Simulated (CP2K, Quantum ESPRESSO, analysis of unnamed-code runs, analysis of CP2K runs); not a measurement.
# Levels of V_O (site 2) in SiO2 (P3_221), rung by rung (CP2K), part 3 of 3

We place the charge-transition levels of V_O (site 2) in SiO2 (P3_221) with atom-centred orbitals, then repeat the energies at other levels of method to see what holds. Model: a cell of 72 host atoms with 1 O taken out.

CP2K 2026.2; CP2K Gaussian and plane waves DFT, PBEsol, SR-DZVP basis, GTH potentials; charged supercells in a uniform background, point-charge correction with alignment at far sites; energies and band edges count from a defect-free reference that was run again at each level.

So far. Step 3 (Relaxing each charge state): Against the host's sites the lattice moves most at charge +2 (1.34 Å); the smallest move among the states is 0.31 Å. Step 4 (Corrections and levels): So at this level: (+2/+1) at 2.52 eV (3.23 without the correction) and (+1/0) at 0.38 eV (0.69 without the correction), in a gap of 6.63 eV. Charge +1 is not the lowest at any Fermi level, so the levels next to it are not crossed: the charge changes at (+2/0), 1.45 eV.

### 5. CP2K, HSE06, UZH-DZVP, ADMM, with orbitals at the vacancy, Γ

Level of this step: CP2K Gaussian and plane waves DFT, HSE06, UZH-DZVP basis, GTH potentials, ADMM dz; single point of a defect supercell at fixed charge in a uniform background (CP2K).

PBEsol makes the gap too small and spreads bound carriers. HSE06 mixes in exact exchange, which the auxiliary density matrix method (ADMM) makes affordable here, with the basis and potentials made for hybrids (UZH-DZVP); a short PBE run supplies the starting orbitals and screens the integrals. The structures are kept, so only the electrons respond.

The input, defect.inp:

```
&GLOBAL
  PROJECT defect
  RUN_TYPE ENERGY
  PRINT_LEVEL LOW
&END GLOBAL
&FORCE_EVAL
  METHOD QS
  &DFT
    BASIS_SET_FILE_NAME BASIS_MOLOPT_UZH
    BASIS_SET_FILE_NAME BASIS_ADMM_UZH
    POTENTIAL_FILE_NAME POTENTIAL_UZH
    CHARGE 2
    &AUXILIARY_DENSITY_MATRIX_METHOD
      ADMM_TYPE ADMM2
      EXCH_CORRECTION_FUNC PBEX
    &END AUXILIARY_DENSITY_MATRIX_METHOD
    WFN_RESTART_FILE_NAME start-RESTART.wfn
    &MGRID
      CUTOFF 500
      REL_CUTOFF 45
      NGRIDS 5
    &END MGRID
    &QS
      METHOD GPW
      MIN_PAIR_LIST_RADIUS -1
      EPS_DEFAULT 1.0E-10
    &END QS
    &SCF
      SCF_GUESS RESTART
      EPS_SCF 1.0E-6
      MAX_SCF 16
      &OT ON
        MINIMIZER DIIS
        PRECONDITIONER FULL_SINGLE_INVERSE
        ENERGY_GAP 0.001
      &END OT
      &OUTER_SCF ON
        EPS_SCF 1.0E-6
        MAX_SCF 12
      &END OUTER_SCF
    &END SCF
    &XC
      &XC_FUNCTIONAL
        &HYB_GGA_XC_HSE06
        &END HYB_GGA_XC_HSE06
      &END XC_FUNCTIONAL
      &HF
        FRACTION 0.25
        &SCREENING
          EPS_SCHWARZ 1.0E-6
          SCREEN_ON_INITIAL_P T
        &END SCREENING
        &MEMORY
          MAX_MEMORY 1265
        &END MEMORY
        &INTERACTION_POTENTIAL
          POTENTIAL_TYPE SHORTRANGE
          OMEGA 0.11
        &END INTERACTION_POTENTIAL
      &END HF
    &END XC
    &PRINT
      &MULLIKEN ON
        &EACH
          QS_SCF 0
          GEO_OPT 0
          CELL_OPT 0
          MD 0
        &END EACH
        ADD_LAST NUMERIC
      &END MULLIKEN
      &MO_CUBES ON
        NHOMO 8
        NLUMO 5
        WRITE_CUBE F
        &EACH
          QS_SCF 0
          GEO_OPT 0
          CELL_OPT 0
          MD 0
        &END EACH
        ADD_LAST NUMERIC
      &END MO_CUBES
      &E_DENSITY_CUBE ON
        STRIDE 2 2 2
        &EACH
          QS_SCF 0
          GEO_OPT 0
          CELL_OPT 0
          MD 0
        &END EACH
        ADD_LAST NUMERIC
      &END E_DENSITY_CUBE
      &V_HARTREE_CUBE ON
        STRIDE 2 2 2
        &EACH
          QS_SCF 0
          GEO_OPT 0
          CELL_OPT 0
          MD 0
        &END EACH
        ADD_LAST NUMERIC
      &END V_HARTREE_CUBE
    &END PRINT
  &END DFT
  &SUBSYS
    &CELL
      A 9.8331156000 0.0000000000 0.0000000000
      B 0.0000000000 8.5157280000 0.0000000000
      C 0.0000000000 0.0000000000 10.8632506000
      PERIODIC XYZ
    &END CELL
    &COORD
      Si  1.3374660000 6.2242470000 1.8265450000
      Si  3.7168350000 1.9551220000 1.7677540000
      Si  1.3439710000 2.2724430000 -0.0963980000
[... 3 atom lines left out ...]
      O   1.3797390000 7.3029700000 3.0628880000
[... 1 atom line left out ...]
      O   0.6765040000 3.7018990000 4.8589170000
[... 1 atom line left out ...]
      O   0.3819590000 1.6435120000 1.0667960000
[... 18 atom lines left out ...]
      O   1.5227190000 1.2743040000 9.4641210000
[... 14 atom lines left out ...]
      O   8.0356970000 7.9209230000 4.7632210000
[... 7 atom lines left out ...]
      O   8.1640290000 0.5071370000 2.3096100000
[... 18 atom lines left out ...]
      Og 3.7801970139 5.4585520000 4.2009279500
    &END COORD
    &KIND Og
      ELEMENT O
      BASIS_SET DZVP-MOLOPT-PBE0-GTH-q6
      BASIS_SET AUX_FIT admm-dz-q6
      GHOST T
    &END KIND
    &KIND Si
      BASIS_SET DZVP-MOLOPT-PBE0-GTH-q4
      POTENTIAL GTH-PBE0-q4
      BASIS_SET AUX_FIT admm-dz-q4
    &END KIND
    &KIND O
      BASIS_SET DZVP-MOLOPT-PBE0-GTH-q6
      POTENTIAL GTH-PBE0-q6
      BASIS_SET AUX_FIT admm-dz-q6
    &END KIND
    &PRINT
      &ATOMIC_COORDINATES ON
      &END ATOMIC_COORDINATES
      &CELL ON
      &END CELL
    &END PRINT
  &END SUBSYS
  &PRINT
    &FORCES ON
    &END FORCES
  &END PRINT
&END FORCE_EVAL
```

The input, start.inp:

```
&GLOBAL
  PROJECT start
  RUN_TYPE ENERGY
  PRINT_LEVEL LOW
&END GLOBAL
&FORCE_EVAL
  METHOD QS
  &DFT
    BASIS_SET_FILE_NAME BASIS_MOLOPT_UZH
    BASIS_SET_FILE_NAME BASIS_ADMM_UZH
    POTENTIAL_FILE_NAME POTENTIAL_UZH
    CHARGE 2
    &MGRID
      CUTOFF 500
      REL_CUTOFF 45
      NGRIDS 5
    &END MGRID
    &QS
      METHOD GPW
      EPS_DEFAULT 1.0E-10
    &END QS
    &SCF
      SCF_GUESS ATOMIC
      EPS_SCF 1.0E-4
      MAX_SCF 16
      &OT ON
        MINIMIZER DIIS
        PRECONDITIONER FULL_ALL
        ENERGY_GAP 0.001
      &END OT
      &OUTER_SCF ON
        EPS_SCF 1.0E-4
        MAX_SCF 12
      &END OUTER_SCF
    &END SCF
    &XC
      &XC_FUNCTIONAL PBE
      &END XC_FUNCTIONAL
    &END XC
    &PRINT
      &MULLIKEN ON
        &EACH
          QS_SCF 0
          GEO_OPT 0
          CELL_OPT 0
          MD 0
        &END EACH
        ADD_LAST NUMERIC
      &END MULLIKEN
      &MO_CUBES ON
        NHOMO 8
        NLUMO 5
        WRITE_CUBE F
        &EACH
          QS_SCF 0
          GEO_OPT 0
          CELL_OPT 0
          MD 0
        &END EACH
        ADD_LAST NUMERIC
      &END MO_CUBES
    &END PRINT
  &END DFT
  &SUBSYS
    &CELL
      A 9.8331156000 0.0000000000 0.0000000000
      B 0.0000000000 8.5157280000 0.0000000000
      C 0.0000000000 0.0000000000 10.8632506000
      PERIODIC XYZ
    &END CELL
    &COORD
      Si  1.3374660000 6.2242470000 1.8265450000
      Si  3.7168350000 1.9551220000 1.7677540000
      Si  1.3439710000 2.2724430000 -0.0963980000
[... 3 atom lines left out ...]
      O   1.3797390000 7.3029700000 3.0628880000
[... 1 atom line left out ...]
      O   0.6765040000 3.7018990000 4.8589170000
[... 1 atom line left out ...]
      O   0.3819590000 1.6435120000 1.0667960000
[... 18 atom lines left out ...]
      O   1.5227190000 1.2743040000 9.4641210000
[... 14 atom lines left out ...]
      O   8.0356970000 7.9209230000 4.7632210000
[... 7 atom lines left out ...]
      O   8.1640290000 0.5071370000 2.3096100000
[... 18 atom lines left out ...]
      Og 3.7801970139 5.4585520000 4.2009279500
    &END COORD
    &KIND Og
      ELEMENT O
      BASIS_SET DZVP-MOLOPT-PBE0-GTH-q6
      GHOST T
    &END KIND
    &KIND Si
      BASIS_SET DZVP-MOLOPT-PBE0-GTH-q4
      POTENTIAL GTH-PBE0-q4
    &END KIND
    &KIND O
      BASIS_SET DZVP-MOLOPT-PBE0-GTH-q6
      POTENTIAL GTH-PBE0-q6
    &END KIND
    &PRINT
      &ATOMIC_COORDINATES ON
      &END ATOMIC_COORDINATES
      &CELL ON
      &END CELL
    &END PRINT
  &END SUBSYS
  &PRINT
    &FORCES ON
    &END FORCES
  &END PRINT
&END FORCE_EVAL
```

Run with:

```
> OMP_NUM_THREADS=1 cp2k.psmp -i start.inp -o start.out
> OMP_NUM_THREADS=1 cp2k.psmp -i defect.inp -o defect.out
```

Numbers of over 12 decimals in the logs are rounded to 6 here.

Log:

```text
CP2K| version string:                                       CP2K version 2026.2
 CP2K| Input file name                                                defect.inp

[...]
GLOBAL| Basis set file name                                    BASIS_MOLOPT_UZH
 GLOBAL| Potential file name                                       POTENTIAL_UZH
[...]
GLOBAL| Project name                                                     defect
 GLOBAL| Run type                                                         ENERGY
[...]
GLOBAL| Total number of message passing processes                             1
 GLOBAL| Number of threads for this process                                    1
[...]
CELL| Volume [angstrom^3]:                                           909.646650
 CELL| Vector a [angstrom]:       9.833     0.000     0.000   |a| =     9.833116
 CELL| Vector b [angstrom]:       0.000     8.516     0.000   |b| =     8.515728
 CELL| Vector c [angstrom]:       0.000     0.000    10.863   |c| =    10.863251
 CELL| Angle (b,c), alpha [degree]:                                    90.000000
 CELL| Angle (a,c), beta  [degree]:                                    90.000000
 CELL| Angle (a,b), gamma [degree]:                                    90.000000
 CELL| Numerically orthorhombic:                                             YES
 CELL| Periodicity                                                           XYZ

[...]
TOTAL NUMBERS AND MAXIMUM NUMBERS

  Total number of            - Atomic kinds:                                   3
                             - Atoms:                                         72
                             - Shell sets:                                    72
[...]
Hartree-Fock Exchange energy:                               -36.139814

  Total energy:                                              -851.573814

  outer SCF iter =    1 RMS gradient =   0.65E-06 energy =       -851.5738137928
  outer SCF loop converged in   1 iterations or    9 steps

 The electron density is written in Cube    file format to the file:

 defect-ELECTRON_DENSITY-1_0.cube

 !-----------------------------------------------------------------------------!
                     Mulliken Population Analysis

 #  Atom  Element  Kind  Atomic population                           Net charge
       1     Si       1          2.646195                              1.353805
       2     Si       1          2.651731                              1.348269
       3     Si       1          2.634929                              1.365071
[...]
71     O        2          6.659085                             -0.659085
      72     O        3         -0.017140                              0.017140
 # Total charge                            376.000000                  2.000000

 !-----------------------------------------------------------------------------!

  Eigenvalues of the occupied subspace spin            1
 ---------------------------------------------
      -0.78737044     -0.77806528     -0.76105828     -0.75552367
      -0.75371008     -0.75047330     -0.74872133     -0.74578264
      -0.74151198     -0.74042682     -0.73708454     -0.73417431
[...]
0.00840674      0.01055388      0.01342937      0.01438894
 Fermi Energy [eV] :    0.391543

  Using OT eigensolver for additional unoccupied orbitals spin            1
  Lowest Eigenvalues of the unoccupied subspace spin            1
 -----------------------------------------------------
 OT| Eigensolver reached convergence in 107 iterations
       0.24895274      0.28440840      0.30358285      0.34223646
       0.35827794

 HOMO - LUMO gap [eV] :    6.382806

 ENERGY| Total FORCE_EVAL ( QS ) energy [hartree]           -851.573814
```

By state, in eV; the first energy still holds the atoms taken out or put in:

| charge | moment (μB) | energy over the host, electrons at the valence top | point-charge term | potential shift at far sites | its spread | correction |
| --- | --- | --- | --- | --- | --- | --- |
| 0 | 0 | 439.080 | 0.000 | - | - | 0.000 |
| +1 | 1 | 437.526 | 0.448 | -0.127 | 0.047 | 0.321 |
| +2 | 0 | 433.427 | 1.794 | -0.390 | 0.361 | 1.014 |

Against the first level the gap goes from 6.63 to 7.94 eV, and the level that moves most, (+2/+1), from 2.52 to 3.41 eV; counted from the conduction bottom it moves by 0.42 eV, so it follows the conduction band more closely, by this count alone (no common zero is set between the two levels of method). Charge +1 is not the lowest at any Fermi level, so the levels next to it are not crossed: the charge changes at (+2/0), 2.32 eV.

### 6. Side by side

Gap and levels in eV, each above its own valence top:

| level of method | gap | (+2/+1) | (+1/0) | runs |
| --- | --- | --- | --- | --- |
| CP2K, PBEsol, SR-DZVP, with orbitals at the vacancy, Γ | 6.63 | 2.52 | 0.38 | relaxations |
| CP2K, HSE06, UZH-DZVP, ADMM, with orbitals at the vacancy, Γ | 7.94 | 3.41 | 1.23 | single points |

Formation energies in eV with the Fermi level at the valence top and the elements as references, each run at its own level:

| level of method | +2 | +1 | 0 |
| --- | --- | --- | --- |
| CP2K, PBEsol, SR-DZVP, with orbitals at the vacancy, Γ | 2.14 | 4.67 | 5.05 |
| CP2K, HSE06, UZH-DZVP, ADMM, with orbitals at the vacancy, Γ | 0.59 | 4.00 | 5.23 |

### 7. Summary of results

```yaml
gap_of_the_host_cp2k_pbesol: 6.63 eV
gap_with_hse06: 7.94 eV
level_plus_2_over_0_cp2k_pbesol_sr_dzvp_with_orbitals_at_the_vacancy_gamma: 1.45 eV above the valence top
level_plus_2_over_0_cp2k_hse06_uzh_dzvp_admm_with_orbitals_at_the_vacancy_gamma: 2.32 eV above the valence top
```

What this shows: At the level trusted most (CP2K, HSE06, UZH-DZVP, ADMM, with orbitals at the vacancy, Γ) the charge changes at 2.32 eV (+2/0) above the valence top, in a gap of 7.94 eV. Charge −1 was not obtained at that level, so the range of the outermost state is not bounded on that side. HSE06, with its own basis and potentials, opens the gap by 1.31 eV, and the levels move by 0.85 to 0.88 eV against the valence top (levels between neighbouring charges, crossed or not); a relaxation under the hybrid, not done here, would move them further. Runs with Quantum ESPRESSO plane-wave DFT, PBEsol, PseudoDojo 0.4.1 SR PBEsol standard potentials (one or more hit the time limit) were made too; they are left aside, since no levels on a mended reference were formed for them. CP2K warns that the screened exchange reaches further than half the cell and that total energies may suffer; neither this nor the small auxiliary basis was tested against a larger cell or plane waves, so the hybrid's gap and levels are rough. Not obtained: charge −1 with moment 1 μB (not converged). The formation energy turns negative for some Fermi levels (Si-rich), which would push the Fermi level away from there. Only the charges 0, +1 and +2 were placed; others may be stable too. With its standard share of exact exchange, a screened hybrid still makes the gap of so wide-gap an insulator too small, which bears on the distance of the levels from both edges. What this leaves open: sampling at the zone centre alone can move energies of charged and open-shell states by tenths of an eV or more in cells of this size; the images are only 8.5 Å apart; where a gas molecule sets a chemical potential or the host's formation energy, its binding is uncorrected.

[Logs are printed without paths, hosts, clocks, repeated set-up lines and the standing remarks that a program may print on its own settings, such as how far it seeks lower states.]

[Hosts, paths, dates, database ids (printed as entryN), source tags and the programs' standing remarks are cut or masked in the printed files.]

[For some hosts the program warned that the k-mesh of the response run may be too coarse for force constants and the static dielectric constant; such warnings are not shown here.]

[Charge tables in the logs are Mulliken or Hirshfeld populations, whose sizes and signs can differ; where basis functions stand at a vacancy, SIESTA counts their charge against the missing atom's valence.]

[In relaxation paths of CP2K, step 0 can be the structure after the first move, since the trajectory file begins there, and the last row can be the final structure solved once more.]

[This study's Quantum ESPRESSO runs used version 7.5.]
